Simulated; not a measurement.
# WSeS (P3m1): cost and accuracy of phonon frequencies

Aim: how much do the phonons of WSeS (P3m1) hang on the functional and the potentials, and what does each cost?

Program: an electronic-structure code. Level of theory: DFT PBEsol, scalar-relativistic, plane waves, PAW, in the first sound run; inputs show where later runs differ. Results are calculated unless marked as measured.

## 1. The structure

The structure is trigonal, space group P3m1 (No. 156). The conventional cell has a = 3.248 Å, b = 3.248 Å, c = 22.773 Å, α = 90.00°, β = 90.00°, γ = 120.00°. Nearest to W lie 6 S at 2.42 to 2.43 Å. Nearest to W lie 6 Se at 2.52 Å. Nearest to Se lie 3 W at 2.52 Å. Se has 3 W at 2.52 Å nearest. Nearest to S lie 3 W at 2.42 Å. Nearest to S lie 3 W at 2.43 Å. Farther neighbours and most contacts between anions are not listed.

## 2. Bringing the structure to rest

Harmonic phonons are second derivatives at a point where the forces vanish, and they are wanted at zero stress, so atoms and cell are relaxed first.

Input file input.yaml:

```yaml
crystal:
  lattice:
    - [3.2478306547, 0.0, 0.0]
    - [-1.6239153274, 2.8127038542, 0.0]
    - [0.0, 0.0, 22.77338267]
  atoms:
    - { symbol: W, position: [0.0, 0.0, 0.15054715] }
    - { symbol: W, position: [0.33333333, 0.66666667, 0.4513228] }
    - { symbol: Se, position: [0.0, 0.0, 0.52538137] }
    - { symbol: Se, position: [0.0, 0.0, 0.37720394] }
    - { symbol: S, position: [0.33333333, 0.66666667, 0.08304627] }
    - { symbol: S, position: [0.33333333, 0.66666667, 0.21810246] }
kpoints:
  mp_grid: { grid: [9, 9, 1] }
hamiltonian:
  xc: pbesol
scf:
  occupations: { method: gaussian, width: 0.02 }
output:
  forces: true
  stress: true
  eigenvalues: true
relax:
  adjacent_minimum: "off"
  f_tol: 0.005
  max_steps: 80
  cell: { stress_tol: 0.05 }
```

The run is started by

```
$ dft run input.yaml --threads 16 --pin off --max-ram 61440MiB --backend cuda --events-out ev --progress --plain --runs-dir out
```

Numbers of over 12 decimals in the logs are rounded to 6 here.

Output:

```text
Engine: dft, aarch64-unknown-linux-gnu
Pseudopotentials: kind: paw
Pseudopotential: W, paw, valence charge 14, recommended cutoff 420 eV (normal), W.paw
Pseudopotential: Se, paw, valence charge 16, recommended cutoff 420 eV (normal), Se.paw
Pseudopotential: S, paw, valence charge 6, recommended cutoff 420 eV (normal), S.paw
Functional definition: PBEsol
  exchange = pbesol_x
  correlation = pbesol_c
device memory: the entry about to start is reckoned to put 14.9 GiB on a device that reports 182.5 GiB free
GPU FFT provider: cuFFT
GPU libraries: cuBLAS 13.8.1, cuFFT 12.4.0, cuSOLVER 12.3.2
GPU matrix products: emulated (plane waves: as basis.precision tells), large ones in fixed point in workspaces of 1.00 GiB
Crystal: 6 atoms, lattice volume = 208.039 Å³
Basis set: ecut = 420 eV, 4157 PW (Γ), exchange–correlation on 48×48×320 points (8 copies of the dense FFT grid, shifted against one another)
Bands: 44, of which v1, the nominal top of the filled ones, is band 36 counted from 1 (35 counted from 0)
Symmetry: 6 space group operations
Space group: P3m1 (ITA 156), of the structure as read, at distance tolerance 5.9e-5 Å
k-points: 12 of 81 (time reversal used)
Non-local potential: W, projectors of the file, l = 0: 3, l = 1: 2, l = 2: 2, l = 3: 1
Non-local potential: Se, projectors of the file, l = 0: 2, l = 1: 2, l = 2: 3, l = 3: 1
Non-local potential: S, projectors of the file, l = 0: 2, l = 1: 2, l = 2: 2
PAW form: soft (Blöchl's): semilocal exchange-correlation on the pseudo side does not see the compensation charge
PAW frozen core: W, regenerated for the run's functional, and the local potential with it (the file was generated under x = pbe(κ = 0.804, μ = 0.219515), c = pbe(β = 0.066725))
PAW frozen core: Se, regenerated for the run's functional, and the local potential with it (the file was generated under x = pbe(κ = 0.804, μ = 0.219515), c = pbe(β = 0.066725))
PAW frozen core: S, regenerated for the run's functional, and the local potential with it (the file was generated under x = pbe(κ = 0.804, μ = 0.219515), c = pbe(β = 0.066725))
PAW one-centre angular grid: W, 590 points (default); XC on 64 Gauss nodes
PAW one-centre angular grid: Se, 590 points (default); XC on 64 Gauss nodes
PAW one-centre angular grid: S, 110 points (default); XC on 64 Gauss nodes
Initial density: superposition of atomic densities (neutral atoms: chi_scale 0, normalization atom), corrected by the library's trained network
Initial wavefunctions: pseudopotential atomic-orbital guess
GPU buffer pool allocated for 92160 grid points (all kernels)
GPU transforms: local potential and band sums: pruned to the plane-wave sphere, on 24×24×160
Functional: x = pbesol(κ = 0.804, μ = 0.123457), c = pbesol(β = 0.046)
SCF iter   1: F=—  HF=-33135.711831 eV  |F-HF|=—  |Δ(HF+E_count)|=         —  Δρ=5.46e-3  dr2=1.29e-1  ethr=1.77e-3  ⟨swp⟩=9.2  Hψ=2414  notcnv=0  defer=1
preconditioner: auto → Resta (q_TF=auto, 2.286 Å⁻¹)  ε∞=4.3  [insulator: Δε(μ)=0.787 eV  Ē_g=8.453 eV  σ=0.020 eV  W_gap=1.00  n_scr=34 (ndim 8)  ℏωp=15.4 eV  f_vac=0.434  D(μ)=0.00/eV (n_scr^D=0)  ε∞_Penn≈4.3  vacuum switching on, ρ_ref=5.2e-3 e/Å³]
SCF iter   2: F=—  HF=-33135.699558 eV  |F-HF|=—  |Δ(HF+E_count)|=   1.23e-2  Δρ=2.62e-3  dr2=1.83e-2  ethr=1.80e-4  ⟨swp⟩=3.0  Hψ=927  notcnv=0  defer=26
SCF iter   3: F=—  HF=-33135.699150 eV  |F-HF|=—  |Δ(HF+E_count)|=   4.09e-4  Δρ=1.44e-3  dr2=2.65e-3  ethr=2.54e-5  ⟨swp⟩=2.2  Hψ=745  notcnv=0  defer=26
SCF iter   4: F=—  HF=-33135.700839 eV  |F-HF|=—  |Δ(HF+E_count)|=   1.69e-3  Δρ=4.54e-4  dr2=1.59e-3  ethr=3.68e-6  ⟨swp⟩=2.3  Hψ=904  notcnv=0  defer=26
SCF iter   5: F=—  HF=-33135.700839 eV  |F-HF|=—  |Δ(HF+E_count)|=   6.81e-8  Δρ=1.27e-4  dr2=7.26e-5  ethr=2.21e-6  ⟨swp⟩=2.0  Hψ=596  notcnv=0  defer=26
SCF iter   6: F=—  HF=-33135.700915 eV  |F-HF|=—  |Δ(HF+E_count)|=   7.60e-5  Δρ=7.18e-5  dr2=4.04e-5  ethr=1.01e-7  ⟨swp⟩=2.2  Hψ=754  notcnv=0  defer=26
SCF iter   7: F=—  HF=-33135.700911 eV  |F-HF|=—  |Δ(HF+E_count)|=   3.57e-6  Δρ=3.44e-5  dr2=6.45e-6  ethr=5.61e-8  ⟨swp⟩=2.0  Hψ=619  notcnv=0  defer=26
SCF iter   8: F=—  HF=-33135.700912 eV  |F-HF|=—  |Δ(HF+E_count)|=   1.91e-7  Δρ=9.98e-6  dr2=7.64e-7  ethr=8.96e-9  ⟨swp⟩=2.2  Hψ=742  notcnv=0  defer=26
SCF iter   9: F=—  HF=-33135.700912 eV  |F-HF|=—  |Δ(HF+E_count)|=   7.69e-8  Δρ=4.38e-6  dr2=1.04e-7  ethr=1.06e-9  ⟨swp⟩=2.0  Hψ=735  notcnv=0  defer=26
SCF iter  10: F=-33135.700912 eV  HF=-33135.700912 eV  |F-HF|=7.60e-9  |Δ(HF+E_count)|=   2.43e-8  Δρ=1.34e-6  dr2=1.79e-8  ethr=1.39e-10  ⟨swp⟩=11.2  Hψ=2252  notcnv=0
SCF 1 converged in 10 iterations: F = -33135.700912 eV  dr2 = 1.79e-8
  greatest PAW one-centre occupation: 1.000 electrons in one spin orbital (limit 2), on the Se atom at site 2 (counted from 0), in its partial waves of l = 2
relax step   1: F+E_penalty+E_count = -33135.70091160 eV  Δ(F+E_penalty+E_count) = +0.000e0 eV  max|allowed force component| = 1.240e-1 eV/Å  Δτ_max = 0.0000 Å  P = -1.596 GPa  Ω = 208.039 Å³  (10 SCF iters, dr2 threshold 1.00e-7 eV, accepted)
device memory: the entry about to start is reckoned to put 14.9 GiB on a device that reports 182.5 GiB free
GPU FFT provider: cuFFT
GPU libraries: cuBLAS 13.8.1, cuFFT 12.4.0, cuSOLVER 12.3.2
GPU matrix products: emulated (plane waves: as basis.precision tells), large ones in fixed point in workspaces of 1.00 GiB
Crystal: 6 atoms, lattice volume = 193.695 Å³
Basis set: ecut = 420 eV, 3747 PW (Γ), exchange–correlation on 48×48×320 points (8 copies of the dense FFT grid, shifted against one another)
Initial density: handed on by an earlier stage of this run
Initial wavefunctions: those handed on with the density
GPU buffer pool allocated for 92160 grid points (all kernels)
GPU transforms: local potential and band sums: pruned to the plane-wave sphere, on 24×24×160
iter 1 solved again at ethr=3.03e-4 eV; its pass at ethr=3.10e-3 eV (dr2=2.18e-1 eV) is discarded
SCF iter   1: F=—  HF=-33135.698243 eV  |F-HF|=—  |Δ(HF+E_count)|=         —  Δρ=8.95e-3  dr2=2.23e-1  ethr=3.03e-4  ⟨swp⟩=2.1  Hψ=2997  notcnv=0
preconditioner: auto → Resta (q_TF=auto, 2.313 Å⁻¹)  ε∞=4.4  [insulator: Δε(μ)=1.304 eV  Ē_g=8.733 eV  σ=0.020 eV  W_gap=1.00  n_scr=22 (ndim 8)  ℏωp=16.0 eV  f_vac=0.426  D(μ)=0.00/eV (n_scr^D=0)  ε∞_Penn≈4.4  vacuum switching on, ρ_ref=5.5e-3 e/Å³]
SCF iter   2: F=—  HF=-33135.668824 eV  |F-HF|=—  |Δ(HF+E_count)|=   2.94e-2  Δρ=4.66e-3  dr2=5.26e-2  ethr=3.03e-4  ⟨swp⟩=3.0  Hψ=780  notcnv=0
[...]
SCF iter   8: F=—  HF=-33135.739168 eV  |F-HF|=—  |Δ(HF+E_count)|=   3.18e-4  Δρ=8.88e-6  dr2=3.30e-7  ethr=6.14e-9  ⟨swp⟩=2.0  Hψ=687  notcnv=0
SCF iter   9: F=—  HF=-33135.739168 eV  |F-HF|=—  |Δ(HF+E_count)|=   3.19e-7  Δρ=2.91e-6  dr2=2.90e-8  ethr=4.58e-10  ⟨swp⟩=2.0  Hψ=909  notcnv=0
SCF iter  10: F=—  HF=-33135.739168 eV  |F-HF|=—  |Δ(HF+E_count)|=   3.89e-8  Δρ=9.33e-7  dr2=3.04e-9  ethr=4.03e-11  ⟨swp⟩=2.1  Hψ=886  notcnv=0
SCF iter  11: F=—  HF=-33135.739168 eV  |F-HF|=—  |Δ(HF+E_count)|=   4.58e-9  Δρ=3.23e-7  dr2=1.03e-9  ethr=4.22e-12  ⟨swp⟩=2.0  Hψ=721  notcnv=0
SCF iter  12: F=—  HF=-33135.739168 eV  |F-HF|=—  |Δ(HF+E_count)|=  5.82e-11  Δρ=2.14e-7  dr2=4.70e-10  ethr=1.44e-12  ⟨swp⟩=2.0  Hψ=677  notcnv=0
SCF iter  13: F=—  HF=-33135.739168 eV  |F-HF|=—  |Δ(HF+E_count)|=  4.37e-11  Δρ=9.32e-8  dr2=8.61e-11  ethr=1.00e-12  ⟨swp⟩=1.8  Hψ=548  notcnv=0
SCF iter  14: F=-33135.739168 eV  HF=-33135.739168 eV  |F-HF|=2.91e-11  |Δ(HF+E_count)|=    0.00e0  Δρ=5.42e-8  dr2=2.00e-11  ethr=1.00e-12  ⟨swp⟩=6.0  Hψ=1957  notcnv=0
SCF 3 converged in 14 iterations: F = -33135.739168 eV  dr2 = 2.00e-11
relax step   3: F+E_penalty+E_count = -33135.73916838 eV  Δ(F+E_penalty+E_count) = -3.826e-2 eV  max|allowed force component| = 9.342e-2 eV/Å  Δτ_max = 0.0772 Å  P = -0.280 GPa  Ω = 202.028 Å³  energy of the carried Pulay correction = +5.751e-4 eV  (14 SCF iters, accepted)
[...]
relax step   4: F+E_penalty+E_count = -33135.74334480 eV  Δ(F+E_penalty+E_count) = -4.176e-3 eV  max|allowed force component| = 3.364e-2 eV/Å  Δτ_max = 0.0921 Å  P = +0.045 GPa  Ω = 200.267 Å³  energy of the carried Pulay correction = +7.468e-4 eV  (8 SCF iters, dr2 threshold 5.45e-7 eV, accepted)
[...]
relax step   5: F+E_penalty+E_count = -33135.74362493 eV  Δ(F+E_penalty+E_count) = -2.801e-4 eV  max|allowed force component| = 6.595e-3 eV/Å  Δτ_max = 0.0232 Å  P = +0.022 GPa  Ω = 200.330 Å³  energy of the carried Pulay correction = +7.406e-4 eV  (8 SCF iters, dr2 threshold 7.07e-8 eV, accepted)
[...]
relax step   6: F+E_penalty+E_count = -33135.74363328 eV  Δ(F+E_penalty+E_count) = -8.345e-6 eV  max|allowed force component| = 2.542e-3 eV/Å  Δτ_max = 0.0047 Å  P = +0.007 GPa  Ω = 200.646 Å³  energy of the carried Pulay correction = +7.097e-4 eV  (8 SCF iters, dr2 threshold 2.72e-9 eV, accepted)
device memory: the entry about to start is reckoned to put 14.9 GiB on a device that reports 182.5 GiB free
GPU FFT provider: cuFFT
GPU libraries: cuBLAS 13.8.1, cuFFT 12.4.0, cuSOLVER 12.3.2
GPU matrix products: emulated (plane waves: as basis.precision tells), large ones in fixed point in workspaces of 1.00 GiB
Initial wavefunctions: pseudopotential atomic-orbital guess (no wavefunctions were taken with the density)
GPU buffer pool allocated for 92160 grid points (all kernels)
GPU transforms: local potential and band sums: pruned to the plane-wave sphere, on 24×24×150
iter 1 solved again at ethr=1.42e-7 eV; its pass at ethr=3.10e-3 eV (dr2=1.02e-4 eV) is discarded
SCF iter   1: F=—  HF=-33135.742717 eV  |F-HF|=—  |Δ(HF+E_count)|=         —  Δρ=3.74e-5  dr2=4.09e-7  ethr=1.42e-7  ⟨swp⟩=4.8  Hψ=4160  notcnv=0
preconditioner: auto → Resta (q_TF=auto, 2.300 Å⁻¹)  ε∞=4.3  [insulator: Δε(μ)=0.982 eV  Ē_g=8.630 eV  σ=0.020 eV  W_gap=1.00  n_scr=34 (ndim 8)  ℏωp=15.7 eV  f_vac=0.433  D(μ)=0.00/eV (n_scr^D=0)  ε∞_Penn≈4.3  vacuum switching on, ρ_ref=5.4e-3 e/Å³]
SCF iter   2: F=—  HF=-33135.742952 eV  |F-HF|=—  |Δ(HF+E_count)|=   2.35e-4  Δρ=1.93e-5  dr2=1.19e-7  ethr=5.68e-10  ⟨swp⟩=3.0  Hψ=1108  notcnv=0
SCF iter   3: F=—  HF=-33135.742952 eV  |F-HF|=—  |Δ(HF+E_count)|=   3.58e-8  Δρ=4.93e-6  dr2=3.04e-8  ethr=1.65e-10  ⟨swp⟩=2.0  Hψ=960  notcnv=0
SCF iter   4: F=—  HF=-33135.742952 eV  |F-HF|=—  |Δ(HF+E_count)|=   2.11e-9  Δρ=1.48e-6  dr2=3.95e-9  ethr=4.22e-11  ⟨swp⟩=2.2  Hψ=741  notcnv=0
SCF iter   5: F=—  HF=-33135.742952 eV  |F-HF|=—  |Δ(HF+E_count)|=  8.51e-10  Δρ=3.34e-7  dr2=8.97e-11  ethr=5.49e-12  ⟨swp⟩=2.2  Hψ=709  notcnv=0
SCF iter   6: F=-33135.742952 eV  HF=-33135.742952 eV  |F-HF|=2.91e-11  |Δ(HF+E_count)|=  3.64e-11  Δρ=6.79e-8  dr2=2.44e-11  ethr=1.00e-12  ⟨swp⟩=6.7  Hψ=2149  notcnv=0
SCF 7 converged in 6 iterations: F = -33135.742952 eV  dr2 = 2.44e-11
relax step   7: F+E_penalty+E_count = -33135.74295162 eV  Δ(F+E_penalty+E_count) = +6.817e-4 eV  max|allowed force component| = 2.660e-3 eV/Å  Δτ_max = 0.0000 Å  P = +0.007 GPa  Ω = 200.646 Å³  stress off target by 8.96e-3 GPa  SCF on the basis re-selected at this cell (its energy is not comparable with the rows above)  (6 SCF iters)
basis re-selected at this cell: Δ(F+E_penalty+E_count) = +6.817e-4 eV, ΔP = -0.000 GPa vs the last step (what re-selecting the basis moved, of the pressure what is left beyond the Pulay correction that the steps carried, after the strain that the cell walked since its last selection, with what the two solves' SCF thresholds leave and, on support functions, any second-order correction that the steps lacked; it is no m [...]
SCF converged after 6 iterations
Free energy (F): -33135.742952 eV
Harris-Foulkes:  -33135.742952 eV  (|F-HF|=2.91e-11)
Internal energy: -33135.742952 eV  (E = F + TS)
E sigma→0 (E₀):  -33135.742952 eV
Fermi energy:    5.164571 eV
--- Per-component energies (eV) ---
  E_band       = -1578.100960
  E_kinetic    = 1356.981548
  E_local      = -54411.829817  (includes V_loc(G=0)·N_el)
  E_nonlocal   = -1120.880802
  E_hartree    = 26639.370571
  E_xc         = -931.807234
  E_vxc        = -851.391708  (∫ρ·V_xc dr)
  E_paw        = -21776.683981  (= ΣΔE_a)
  E_vpaw       = 170.279824  (= ΣTr[D̂ρ^β])
  E_aug_tail   = -0.001339  (compensation charges beyond the density's cutoff)
  E_ewald      = 17106.523718
  E_core_change = 2.584384  (= ΣΔE_core)
  E_smearing   = -0.000000  (= −TS)
  E_closure    = 0.000000  (closes the sum)
  Σ components = -33135.742952   (vs F -33135.742952, Δ=0.00e0)
--- Forces (eV/Å), atoms counted from 1 ---
  atom   1  W      0.00000000    -0.00000000     0.00137767
  atom   2  W     -0.00000000     0.00000000    -0.00053292
  atom   3  Se     0.00000000    -0.00000000     0.00117434
  atom   4  Se     0.00000000    -0.00000000     0.00005200
  atom   5  S      0.00000000     0.00000000    -0.00266001
  atom   6  S      0.00000000     0.00000000     0.00059051
  max |Σ_I F_I| component: 1.59e-6 eV/Å
--- Stress (GPa, compression-positive) ---
        0.005418       0.000000       0.000000
        0.000000       0.005418      -0.000000
        0.000000      -0.000000       0.008961
  P = ⅓ Tr σ = 0.0066 GPa (0.066 kbar)
--- Band table (eV; the first three rows and the last of 12) ---
  k-point 0: bands = [... 32 lower, 3.7047, 3.7047, 3.8709, 4.4981, 6.8391, 6.8391, 7.0779, 7.0779, ... 4 higher]
  k-point 1: bands = [... 32 lower, 3.3720, 3.5957, 3.8525, 4.2852, 6.7037, 6.7320, 6.8989, 7.2034, ... 4 higher]
  k-point 2: bands = [... 32 lower, 3.0905, 3.2092, 3.3918, 3.7179, 6.2903, 6.5935, 6.6968, 7.0273, ... 4 higher]
  k-point 11: bands = [... 32 lower, 1.7904, 2.1501, 3.9669, 4.6738, 5.6553, 6.6637, 7.0788, 7.6284, ... 4 higher]
--- Relaxed structure (6 steps of the walk, 5 accepted, 1 SCFs on fresh bases) ---
  F+E_penalty+E_count = -33135.74295162 eV   max|allowed force component| = 2.660e-3 eV/Å   (the final SCF, on the basis selected at the relaxed cell)
  cell:  # Å, volume = 200.6464 Å³
    - [3.205722, 2.8493151860616083e-11, 0]
    - [-1.602861, 2.776237, 0]
    - [0, 0, 22.544932]
  atoms:
    - { symbol: W, position: [-1.8503717008154234e-17, 1.8503717008154222e-17, 0.157520] }
    - { symbol: W, position: [0.333333, 0.666667, 0.444346] }
    - { symbol: Se, position: [-1.8503717008154222e-17, 1.8503717008154222e-17, 0.519646] }
    - { symbol: Se, position: [-1.8503717008154206e-17, 1.8503717008154228e-17, 0.368964] }
    - { symbol: S, position: [0.333333, 0.666667, 0.088987] }
    - { symbol: S, position: [0.333333, 0.666667, 0.226140] }
```

The job ended after 4 s (1 × NVIDIA GB200 with 16 threads of Arm Neoverse V2, shared host; peak memory 1.1 GiB).

Step by step:

| step | energy less that of the first step (eV) | largest force component (eV/Å) | pressure (GPa) | volume (Å³) |
| --- | --- | --- | --- | --- |
| 1 | 0.0000 | 0.1240 | -1.60 | 208.04 |
| 2 | 0.0400 | 0.3095 | 1.51 | 193.70 |
| 3 | -0.0383 | 0.0934 | -0.28 | 202.03 |
| 4 | -0.0424 | 0.0336 | 0.05 | 200.27 |
| 5 | -0.0427 | 0.0066 | 0.02 | 200.33 |
| 6 | -0.0427 | 0.0025 | 0.01 | 200.65 |
| 7* | -0.0420 | 0.0027 | 0.01 | 200.65 |

Relaxation steps marked * repeat the geometry before them on a plane-wave basis chosen anew for their cell, so energy and pressure can jump there. Relaxation step 2 was tried and not accepted.

Forces are held to the 6 operations that the run works with; a distortion that breaks them can't arise in this run.

| conventional cell, symmetrised | before | after | change |
| --- | --- | --- | --- |
| a (Å) | 3.248 | 3.206 | -1.3 % |
| b (Å) | 3.248 | 3.206 | -1.3 % |

The atoms that moved most (Å, along periodic axes as changes of fractional coordinates times the final cell, across vacuum about the mean position):

| atom | dx | dy | dz | length |
| --- | --- | --- | --- | --- |
| Se4 | 0.000 | 0.000 | -0.203 | 0.203 |
| S6 | 0.000 | 0.000 | 0.200 | 0.200 |
| W2 | 0.000 | 0.000 | -0.192 | 0.192 |
| W1 | 0.000 | 0.000 | 0.192 | 0.192 |
| S5 | 0.000 | 0.000 | 0.184 | 0.184 |
| Se3 | 0.000 | 0.000 | -0.181 | 0.181 |

The relaxed structure:

```xyz
6
Lattice="3.2057 0.0000 0.0000 -1.6029 2.7762 0.0000 0.0000 0.0000 22.5449" Properties=species:S:1:pos:R:3
W     0.0000    0.0000    3.5513
W     0.0000    1.8508   10.0178
Se    0.0000    0.0000   11.7154
Se    0.0000    0.0000    8.3183
S     0.0000    1.8508    2.0062
S     0.0000    1.8508    5.0983
```

Numbers from this step:

```
pressure           : 0.006599 GPa
gap on the k-mesh  : 0.9815 eV
volume per atom    : 33.44 Å³
direct gap on mesh : 0.9815 eV
```

In this step the volume went from 34.67 to 33.44 Å³/atom.

## 3. Tight relaxation

Phonons need a cell at rest on their own settings, so the relaxation is repeated with tight tolerances on forces and stress on the k mesh and occupations of the first response run.

Input file input.yaml:

```yaml
crystal:
  lattice:
    - [3.2057223596, 0.0, 0.0]
    - [-1.6028611798, 2.7762370008, 0.0]
    - [0.0, 0.0, 22.5449320958]
  atoms:
    - { symbol: W, position: [0.0, 0.0, 0.1575201507] }
    - { symbol: W, position: [0.3333333333, 0.6666666667, 0.4443463783] }
    - { symbol: Se, position: [0.0, 0.0, 0.5196459992] }
    - { symbol: Se, position: [0.0, 0.0, 0.3689641485] }
    - { symbol: S, position: [0.3333333333, 0.6666666667, 0.0889868471] }
    - { symbol: S, position: [0.3333333333, 0.6666666667, 0.2261404663] }
kpoints:
  mp_grid: { grid: [9, 9, 1] }
hamiltonian:
  xc: pbesol
scf:
  occupations: { method: fixed }
output:
  forces: true
  stress: true
  eigenvalues: true
relax:
  adjacent_minimum: "off"
  f_tol: 0.001
  max_steps: 60
  cell: { stress_tol: 0.01 }
```

Output:

```text
[...]
GPU FFT provider: cuFFT
GPU libraries: cuBLAS 13.8.1, cuFFT 12.4.0, cuSOLVER 12.3.2
[...]
Crystal: 6 atoms, lattice volume = 200.646 Å³
Basis set: ecut = 420 eV, 3939 PW (Γ), exchange–correlation on 48×48×320 points (8 copies of the dense FFT grid, shifted against one another)
[...]
- [3.205849, 0, 0.0]
    - [-1.602924, 2.776346, 0]
    - [0, 1.4077839658697704e-19, 22.547847]
  atoms:
    - { symbol: W, position: [0, -3.703737323033973e-17, 0.157421] }
    - { symbol: W, position: [0.333333, 0.666667, 0.444447] }
    - { symbol: Se, position: [0, -3.697963908769532e-17, 0.519738] }
    - { symbol: Se, position: [0, -3.697377441098354e-17, 0.369076] }
    - { symbol: S, position: [0.333333, 0.666667, 0.088890] }
    - { symbol: S, position: [0.333333, 0.666667, 0.226032] }
[key lines of the parts left out:]
SCF converged after 8 iterations
Free energy (F): -33135.742958 eV
Fermi energy:    4.672034 eV
P = ⅓ Tr σ = -0.0035 GPa (-0.035 kbar)
```

Elapsed: 2.9 s, on 1 × NVIDIA GB200 with 16 threads; peak memory 1.1 GiB.

Little changed from the start: no atom moved by 0.005 Å and no cell edge by 0.1 %.

This step gave:

* pressure: -0.003520 GPa
* gap on the k-mesh: 0.9809 eV
* volume per atom: 33.45 Å³
* direct gap on mesh: 0.9809 eV

The largest force component left is 0.56 meV/Å and the pressure is -0.004 GPa, within the tolerances set. The cell now holds 33.45 Å³/atom.

(Continued in part 2 of 3.)

[Logs are printed without paths, hosts, clocks, repeated set-up lines and the standing remarks that a program may print on its own settings, such as how far it seeks lower states.]

[Hosts, paths, dates, database ids (printed as entryN), source tags and the programs' standing remarks are cut or masked in the printed files.]
